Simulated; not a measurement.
# Charge state +1 of V_O-H in SiO2 (P3_121), part 2 of 2

Aim: the structure, spin and electronic states of V_O-H in SiO2 (P3_121) with charge +1. The model is a cell of 72 host atoms with 1 O taken out and 1 H put in.

Plane-wave PAW DFT, r2SCAN; relaxation and single points of a defect supercell at fixed charge in a uniform background.

So far. Step 2 (Relaxation, r2SCAN): Neighbours of the added atoms: H72: Si29 1.50, Si10 2.04, O34 2.51 Å.

## Step 3: Levels and charges at this geometry

Level of this step: plane-wave PAW DFT, r2SCAN; single point of a charged defect supercell on the structure relaxed with r2SCAN; PAW set soft_1.

Defect states can disperse in a cell of this size, so the energy is taken again at a 2×2×2 shifted mesh, on the relaxed structure. This run also reports how far each state near the gap is spread, and the spin density at the nuclei.

The sampling is now a 2×2×2 shifted mesh.

Contents of qp1_M2.point/input.yaml:

```yaml
crystal:
  checkpoint: "../qp1_M2.relax.run"
  host: checkpoint
total_charge: 1
basis:
  ecutwfc: 500
  xc_grid: 2
hamiltonian:
  xc: r2scan
  pseudopotentials: { kind: paw, paw: { folder: soft_1 } }
kpoints:
  mp_grid: { grid: [2, 2, 2], shift: [0.5, 0.5, 0.5] }
magnetization:
  spin_polarized: true
  initial_magnetization: 2
  spin_locking: { lock_magnetization: hard }
scf:
  occupations: { method: fermi_dirac, width: 0.01 }
  max_iter: 80
output:
  forces: true
  eigenvalues: true
  charged_corrections:
    epsilon: [2.49, 2.49, 2.52]
    static_epsilon: [4.64, 4.64, 4.86]
    defect_position: [0.293394, 0.427913, 0.558959]
  eigenstates: { localisation: true }
  populations: true
  efg: {}
  band_densities: [{ bands: [v1, v1] }, { bands: [c1, c1] }]
  write_density: true
  write_potential: true
  volumetric_format: npy
  elf: true
checkpoint:
  read: "../qp1_M2.relax.run"
  write: "../qp1_M2.point.run"
  compress: false
  write_wavefunctions: false
  write_every: 100000
```

On the command line:

```
$ dft run input.yaml --threads 8 --pin off --max-ram 15073MiB --backend cpu --events-out ev --progress --plain --runs-dir out
```

Numbers of over 12 decimals in the logs are rounded to 6 here.

The program printed:

```text
[...]
crystal.checkpoint: the structure is that of <dir>, a `relax` run, at its step 10: its result, under r2scan at a charge of 1 e; 72 atoms read, 0 with a starting moment; crystal.structure_sha256 for this input is
[...]
Crystal: 72 atoms, lattice volume = 908.797 Å³
Basis set: ecut = 500 eV, 23025 PW (Γ), exchange–correlation on 144×144×160 points (8 copies of the dense FFT grid, shifted against one another)
Bands: 262, of which v1, the nominal top of the filled ones, is band 189 counted from 1 (188 counted from 0)
Symmetry: 1 space group operations
[...]
k-points: 4 of 8 (time reversal used)
[...]
Stability of the state it starts from, as read at its close in the collinear treatment: not read, because the mixer in use, unlike msr1, does not test its closes by its own steps (another_mixer); its run was given moments
Starting moments: Σ|m| = 2 μB on 72 of 72 sites; this step starts from the density that it was given
[...]
SCF iter   1: F=—  HF=-42167.137241 eV  |F-HF|=—  |Δ(HF+E_count)|=         —  Δρ=1.34e-3 (↑3.77e-5 ↓1.34e-3)  dr2=2.02e-2  dr2_τ=2.82e-4  dr2_m=3.75e-3  M=2.000 μB ∫|m|=2.183 μB  β_m=1.20  ethr=5.47e-6  ⟨swp⟩=7.0  Hψ=16924  notcnv=0
[...]
spin=Collinear: Kerker preconditioning applied to the charge; magnetization (m = ρ↑ − ρ↓) channel mixes plain (no charge-response kernel on spin).
SCF iter   2: F=—  HF=-42167.136700 eV  |F-HF|=—  |Δ(HF+E_count)|=   5.41e-4  Δρ=5.48e-4 (↑4.62e-4 ↓5.48e-4)  dr2=1.47e-2  dr2_τ=2.96e-5  dr2_m=5.84e-5  M=2.000 μB ∫|m|=2.182 μB  β_m=1.20  ethr=5.36e-6  ⟨swp⟩=2.8  Hψ=3292  notcnv=0  κ⁻¹=1.0e0(r=1)
[...]
SCF iter  18: F=-42167.136704 eV  HF=-42167.136704 eV  |F-HF|=3.15e-8  |Δ(HF+E_count)|=   2.69e-8  Δρ=1.18e-6 (↑1.11e-6 ↓1.18e-6)  dr2=6.93e-8  dr2_τ=5.69e-10  dr2_m=4.43e-10  M=2.000 μB ∫|m|=2.178 μB  ethr=2.65e-11  ⟨swp⟩=12.0  Hψ=14503  notcnv=0
SCF 1 converged in 18 iterations: F = -42167.136704 eV  dr2 = 6.93e-8
[...]
this state was not tested for a lower state beside it, because the mixer in use, unlike msr1, does not test its closes by its own steps (another_mixer; see scf.mixing.algorithm and scf.lower_state_search)
SCF converged after 18 iterations
Magnetization: 2.0000 μB (190.0000 up, 188.0000 down)
Absolute magnetization: 2.1818 μB (∫|ρ↑−ρ↓|, with the PAW one-centre terms)
[...]
Per-site moments (μB) at R_I (Å): [(-0.00049905, 0.665332), (-0.000614341, 0.664378), (-0.000795239, 0.664010), [... 69 left out ...]
Free energy (F): -42167.136704 eV
[...]
Internal energy: -42167.126628 eV  (E = F + TS)
E sigma→0 (E₀):  -42167.131666 eV
Entropy (-TS):   -0.010076 eV (-0.140 meV/atom)
Fermi energy:    3.732544 (↑ 7.287164, ↓ 1.888149) eV
[...]
--- Forces (eV/Å), atoms counted from 1 ---
  atom   1  Si    -0.02597137    -0.01913649     0.00018861
  atom   2  Si     0.02493876     0.02377970     0.03125352
  [... 1 atom left out ...]
  atom   4  O      0.00418081    -0.00062069    -0.01902562
  [... 4 atoms left out ...]
  atom   9  O      0.03275070     0.02984585    -0.02697578
  atom  10  Si    -0.05090249    -0.01387918     0.05209392
  [... 3 atoms left out ...]
  atom  14  O      0.00594967     0.01317024     0.00199277
  atom  15  O     -0.00560406     0.01546649    -0.04095753
  [... 13 atoms left out ...]
  atom  29  Si     0.03691915    -0.03965450    -0.01249270
  [... 3 atoms left out ...]
  atom  33  O     -0.01249925     0.01760579     0.00220417
  atom  34  O      0.00114829     0.01132338     0.00011281
  [... 9 atoms left out ...]
  atom  44  O     -0.01951225    -0.01058238     0.00228168
  [... 27 atoms left out ...]
  atom  72  H     -0.00651230     0.00798958    -0.00315498
  max |Σ_I F_I| component: 1.32e-3 eV/Å
--- PAW observables at the nuclei: V_zz in 10²¹ V/m², potentials from the cell's mean, atoms counted from 1 ---
  [... 6 lines on atoms farther from the defect left out ...]
  atom   4  O  V_zz =    +8.097602   η = 0.3233   by run symmetry: allowed
            electrostatic potential = -619.130019 V   contact ρ = 2153.393929 e/Å³   contact ρ_s (e/Å³): all electrons +0.671058, valence +0.806460
  [... 8 lines on atoms farther from the defect left out ...]
  atom   9  O  V_zz =    +8.298379   η = 0.2740   by run symmetry: allowed
[...]
atom  10  Si V_zz =    -2.523666   η = 0.3318   by run symmetry: allowed
[...]
atom  14  O  V_zz =    +8.369030   η = 0.2388   by run symmetry: allowed
[...]
atom  15  O  V_zz =    +8.383487   η = 0.0861   by run symmetry: allowed
[...]
atom  29  Si V_zz =    -2.298445   η = 0.5674   by run symmetry: allowed
[...]
atom  33  O  V_zz =    +8.243022   η = 0.2235   by run symmetry: allowed
[...]
atom  34  O  V_zz =    +8.377228   η = 0.2169   by run symmetry: allowed
[...]
atom  44  O  V_zz =    +8.566047   η = 0.1518   by run symmetry: allowed
[...]
atom  72  H  V_zz =    +1.153242   η = 0.0623   by run symmetry: allowed
[...]
F Makov-Payne    = n/a  (the rows are of the electrons' constant alone; dft place-levels tells what screens the charge)
[...]
--- Band table (eV; the first three rows and the last of 8) ---
[...]
[... further k-points left out ...]
--- Löwdin populations: 72 sites ---
  site symbol       q [e]    m [muB]
     0     Si      2.1892    -0.0035
     1     Si      2.1987    -0.0011
  [... 1 atom left out ...]
     3      O      6.7569     0.0839
  [... 4 atoms left out ...]
     8      O      6.7660     0.0717
     9     Si      2.6062     0.6316
  [... 3 atoms left out ...]
    13      O      6.7655     0.0399
    14      O      6.7579     0.0643
  [... 13 atoms left out ...]
    28     Si      2.4329     0.1317
  [... 3 atoms left out ...]
    32      O      6.7714     0.0364
    33      O      6.7769     0.0262
  [... 9 atoms left out ...]
    43      O      6.7737     0.0315
  [... 27 atoms left out ...]
    71      H      1.1435    -0.0166
  spilling = 0.013662 (of n_electrons = 378.000000)
--- Band densities, each state counted as filled ---
  window                                       electrons  max residual (eV)  cut levels
  bands: [v1, v1]                    1.000000 + 1.000000             4.3e-8           0
  bands: [c1, c1]                    1.000000 + 1.000000             1.9e-4           0
```

Wall time 2.6 min (8 threads of Arm Neoverse V2, shared host); peak memory 10 GiB.

Reading the cycles: dr2 is the Hartree energy of the density residual (eV), the measure of convergence; HF is the Harris–Foulkes estimate of the energy, which meets the free energy F at convergence.

Under r2SCAN at a 2×2×2 shifted mesh the largest force component on this structure is 0.08 eV/Å.

States next to the filling edge at the first k-point, on the run's own zero (eigenstates.tsv). The participation number counts the atoms that a state is spread over, of 72; bands count from 0.

```
spin  band  energy (eV)  occupation  participation  largest share on  share
down   182        1.716        1.00           36.2               O71   0.06
down   183        1.737        1.00           36.2               O15   0.06
down   184        1.782        1.00           28.6               O60   0.08
down   185        1.812        1.00           29.6                O5   0.08
down   186        1.833        1.00           33.3               O67   0.06
down   187        1.874        0.80           41.8               O50   0.04
down   188        1.914        0.07           42.0               O16   0.05
down   189        7.888        0.00            5.2              Si10   0.36
down   190        9.422        0.00           63.5               H72   0.03
down   191        9.957        0.00           40.7               H72   0.08
down   192       10.159        0.00           56.3               O22   0.04
  up   184        1.721        1.00           29.1               O60   0.08
  up   185        1.747        1.00           29.8                O5   0.09
  up   186        1.770        1.00           30.8               O67   0.08
  up   187        1.800        1.00           41.2               O17   0.05
  up   188        1.820        1.00           38.3               O62   0.05
  up   189        5.570        1.00            4.7              Si10   0.38
  up   190        9.349        0.00           60.1               H72   0.05
  up   191        9.795        0.00           25.4               H72   0.13
  up   192       10.044        0.00           37.8               H72   0.10
  up   193       10.286        0.00           41.0               H72   0.08
  up   194       10.361        0.00           47.1               O58   0.05
```

Valence electrons by atom (Löwdin), nearest atoms first, with the excess over far atoms of the same element, which can also hold differences between inequivalent host sites (the log counts sites from 0):

```
atom  distance from the centre (Å)  electrons  excess
 H72                          0.38      1.143       -
Si10                          1.72      2.606   0.416
Si29                          1.86      2.433   0.242
 O15                          2.54      6.758  -0.018
 O34                          2.74      6.777   0.001
  O4                          2.79      6.757  -0.019
 O14                          2.82      6.766  -0.010
 O33                          2.87      6.771  -0.005
```

The largest moments in the atoms' spheres: Si10 0.10, O4 0.07, O9 0.07, O15 0.06, O8 0.03, O14 0.03 μB.

Isotropic hyperfine couplings from the contact spin densities (Fermi contact term with core polarisation, no dipolar part), the largest:

```
atom  isotope  distance from the centre (Å)  contact spin density (e/Å³)  A (MHz)
Si10     29Si                          1.72                         10.1   -666.4
Si29     29Si                          1.86                         2.92   -192.5
  O9      17O                          2.89                         1.17    -52.7
 O15      17O                          2.54                        0.832    -37.4
  O4      17O                          2.79                        0.671    -30.1
 O34      17O                          2.74                        0.244    -10.9
 O33      17O                          2.87                        0.227    -10.2
Si37     29Si                          4.39                        0.152    -10.0
 O14      17O                          2.82                        0.209     -9.4
Si12     29Si                          4.05                        0.132     -8.7
```

Spin density in the bc plane at fractional x = 0.293, through the centre, with atoms of Si and O and H within 0.45 Å of it.

Ten even steps from '_' (-0.01 e/Å³) to '@' (0.31 e/Å³), each cell a mean:
```
________________________________________________________
________________________________________________________
________________________________________________________
________________________________________________________
________________________________________________________
________________________________________________________
________________________________________________________
__________________________....__________________________
__________________________::--::..______________________
________________......____..::::..______________________
______________..--**==..____________________________..__
______________..==@@@@==..______________________________
________________::##%%==..______________________________
________________..----::..______________________________
____________________..__________________________________
________________________________________________________
________________________________________________________
________________________________________________________
________________________________________________________
________________________________________________________
________________________________________________________
________________________________________________________
__________________________________________________....__
________________________________________________________
```
Columns run along b (9.8 Å), rows up along c (10.8 Å). Atoms in or near the plane, at fractional coordinates: Si at (0.27, 0.00), O at (0.43, 0.06), Si at (0.26, 0.49), Si at (0.76, 0.00), O at (0.93, 0.05), Si at (0.77, 0.50), O at (0.94, 0.56), H at (0.45, 0.58).

ELF in the bc plane at fractional x = 0.293, through the centre, with atoms of Si and O and H within 0.45 Å of it. It is the smooth field of the valence electrons, not physical close to the nuclei.

Ten even steps from '_' (0.00) to '@' (1.00), each cell a mean:
```
==..____..::::::....--++**++--______..::--::....==**##**
________..::--::....____..__________..::--::............
......______........________::--::______........________
****++::________________..==####**==..________________--
##%%##++::______________::**%%%%##**--______________::**
%%%%##**::______________::**%%%%%%**--______________--**
######==..______________..--**####==..__..__________..==
::--::::--====--..____::--==--::::::--==++--..____..::::
==..::++**####++..__..**@@@@%%++::--++**##++....--**##**
##--::++######++----==##@@@@@@##----++**##++::--########
##--..::==**++====%%%%##@@@@@@**....::--==::..++%%**==**
##--____..::..::++@@@@%%****++::____..::::....--######%%
==..____::--::::--##@@%%++..________::====--....--++****
______..::--::..::++##**::__________..------....__......
__________........::::..____::::..____..........________
====::__________..______..==####**--__________________--
####++::________________--**%%%%##**::______________--**
####**==________________--**%%%%##**::____________..==**
####++::......__________..==####**--..______________::++
----::::==++++--____..::::::::--::::--====::______....::
::..::**######==....++**##**--..::++**##**==__..==****++
**::--**######++..==####**%%##::::++######==..==######%%
##--..--++****--..**%%**==####--..--++++++::..**%%**==##
##::____::::::....==##%%##%%**::____..::......==%%####%%
```
Columns run along b (9.8 Å), rows up along c (10.8 Å). Atoms in or near the plane, at fractional coordinates: Si at (0.27, 0.00), O at (0.43, 0.06), Si at (0.26, 0.49), Si at (0.76, 0.00), O at (0.93, 0.05), Si at (0.77, 0.50), O at (0.94, 0.56), H at (0.45, 0.58).

Valence density in the bc plane at fractional x = 0.293, through the centre, with atoms of Si and O and H within 0.45 Å of it. It is the smooth field of the valence electrons, not physical close to the nuclei.

Ten steps, logarithmic in the rise over the least value, from '0' (0.0 e/Å³) to '9' (7.4 e/Å³), each cell a mean:
```
2000123322333310001333233443
0000123332211000001233322111
1110112221100011111122211000
3332101110000234421111100001
5653100000001357642100000013
6764200000001467642100000024
5553210000001355542110000023
3333332100012333333321101123
4334454311123443334443212455
5334555322235543223443335787
6322344333334532112333346899
4211233234432211011332235787
2101233223321000001343323443
0001233333210000001233321111
0000122222100011111122211000
2211011111001234321111100001
4432000000002466531000000013
6542100000002467642000000124
5543110000012355532100000124
3333332100122333333221000123
3234554312345543344442112444
5334565433688753345543235787
5323454334799853223443347998
4211233224677642112332246887
```
Columns run along b (9.8 Å), rows up along c (10.8 Å). Atoms in or near the plane, at fractional coordinates: Si at (0.27, 0.00), O at (0.43, 0.06), Si at (0.26, 0.49), Si at (0.76, 0.00), O at (0.93, 0.05), Si at (0.77, 0.50), O at (0.94, 0.56), H at (0.45, 0.58).

From the caveats of place-levels on the r2SCAN run of this state at a 2×2×2 shifted mesh, each cut to its opening words:

- charge +1 (2 μB): it parts from the run at its places by a charge that spreads by about 5.2 Å along one vector (1.9 Å or more is wide), by its potential at epsilon [2.49, 2.49, [...]
- charge +1 (2 μB): its alignment with the host at atomic sites is doubtful: the mean over the far sites moves by +0.0730 eV from their farther parts to their nearer, more than [...]
- charge +1 (2 μB): its displacements don't fall off away from the defect: farther atoms stand 0.039 Å off the host's places
- charge +1 (2 μB): its moments are held at its close (magnetization.spin_locking), by a field of 1.841 eV a Bohr magneton, and its energy and levels are of the state that this [...]
- charge +1 (2 μB): flagged: stability check not made

## Step 4: Outcome

```json
{
  "charge": "+1",
  "total moment": "2.00 μB, locked in the input",
  "energy over the lowest state of this charge, uncorrected": "4.55 eV",
  "energy gained in the first finished relaxation of this state as set up": "3.96 eV, from the start as set up",
  "largest displacement from the places given at the start": "0.33 Å",
  "atoms nearest to the centre": "H 0.38, Si 1.72, Si 1.86, O 2.54, O 2.74, O 2.79, O 2.82 Å",
  "states at the filling edge": "filled in part"
}
```

In words: At charge +1 the cell relaxes by 3.96 eV from its start (a figure that depends in part on that start) in its first finished relaxation; after the last one (r2SCAN) atoms stand up to 0.33 Å from the places given at the start. place-levels (r2SCAN) holds charge +1 at 0 μB (lowest) and 2 μB (4.39 eV over the lowest), and puts (+2/+1) at 0.00 eV (with band filling) and (+1/0) at 4.11 eV above the valence top, with a gap of 6.60 eV. Another run of this charge, with another spin or start, lies 4.55 eV lower under r2SCAN at a 2×2×2 shifted mesh, so this is not the ground state. The energy fell by 3.959 eV from the randomly displaced start; against the sites as typed, O9 ends farthest off, by 0.33 Å, once the mean shift is taken out. Under r2SCAN at a 2×2×2 shifted mesh, some levels at the filling edge are filled in part, under a smearing of 0.01 eV. Under r2SCAN the spin or a carrier reads as spread out; as far as it is, those hyperfine couplings shrink as the cell grows and aren't those of a centre alone. Keep in mind: r2SCAN makes the gap too small and tends to spread out bound carriers.

[Logs are printed without paths, hosts, clocks, repeated set-up lines and the standing remarks that a program may print on its own settings, such as how far it seeks lower states.]

[Hosts, paths, dates, database ids (printed as entryN), source tags and the programs' standing remarks are cut or masked in the printed files.]

[A defect's name tells the site on which it was built; relaxed atoms can leave that site.]

[For some hosts the program warned that the k-mesh of the response run may be too coarse for force constants and the static dielectric constant; such warnings are not shown here.]
